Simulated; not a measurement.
Entries from a set of simulations; values are calculated unless marked as measured.

### Mg2+ BF4- in dimethyl sulfoxide and 1,3-dioxolane, from a frame at 400 K (73 atoms): geometry optimisation

The cell holds 73 atoms: 11 C, 6 O, 30 H, 4 S, 4 B, 16 F and 2 Mg. Its edges and angles: a = 9.340 Å, b = 9.487 Å, c = 9.178 Å, α = 89.0°, β = 93.2°, γ = 97.8°. 4 dimethyl sulfoxide, 1 1,3-dioxolane, 2 Mg2+, 4 BF4- placed at random, at 1.53 g/cm^3; overlaps pushed apart, then 10 ps at 550 K with stiff harmonic cages for PF6 and BF4 with UFF radii; divalent ions of Li, Roberts, Chakravorty and Merz (J. Chem. Theory Comput. 9, 2733 (2013)); MMFF94 bonds, angles, torsions, charges and radii (Halgren, J. Comput. Chem. 17, 490 (1996)) in harmonic and 12-6 forms; charges of ions scaled by 0.8. Snapshot after 30 ps at 400 K and fixed volume.; then relaxed.

```
method                                           : Kohn-Sham DFT, PBE+D4, PAW (set soft_2), plane waves
program                                          : unnamed code
settings of one run                              : cutoff 420 eV, 1×1×1 k-mesh, fixed occupations
cost                                             : 4 runs, 6 min in all on 4 threads of Arm Neoverse V2, shared host (the runs of this entry)
notes                                            : One k-point samples the zone, so gaps and level spacings can miss the band edges. The highest filled and lowest empty levels differ by 5.04 eV (at Γ alone); a semilocal functional tends to put such gaps too low. In a disordered cell it changes from sample to sample and from frame to frame. Only the Γ point is sampled, in a cell whose shortest periodic width is 9 Å.
energy change in the relaxation                  : -87.33 meV/atom
r.m.s. displacement                              : 1.253 Å
largest displacement                             : 3.415 Å
free energy per atom                             : -379.2185 eV/atom
pressure                                         : -0.0009739 GPa
r.m.s. force component                           : 0.00494 eV/Å
spacing of highest filled and lowest empty level : 5.035 eV
wall time of the 4 DFT runs                      : 6 min
```

Relaxation lowers the energy by 87.3 meV/atom and moves atoms by 1.3 Å r.m.s.; the r.m.s. force component goes from 0.94 to 0.0049 eV/Å, the pressure goes from 2.2 to -9.7e-4 GPa, and the gap from 4.33 to 5.04 eV. Displacements are taken in the final cell, so they leave out its strain. By the final cutoffs no bond was broken or made. The cell shrank by 5.4 % in volume.

[Logs are printed without paths, hosts, clocks, repeated set-up lines and the standing remarks that a program may print on its own settings, such as how far it seeks lower states.]

[Hosts, paths, dates, database ids (printed as entryN), source tags and the programs' standing remarks are cut or masked in the printed files.]

[The MMFF94 radii named for the starting cell were scaled by 0.96; in molecules described by MMFF94, hydrogen bound to N, O or S took a small fixed 12-6 site in their place.]
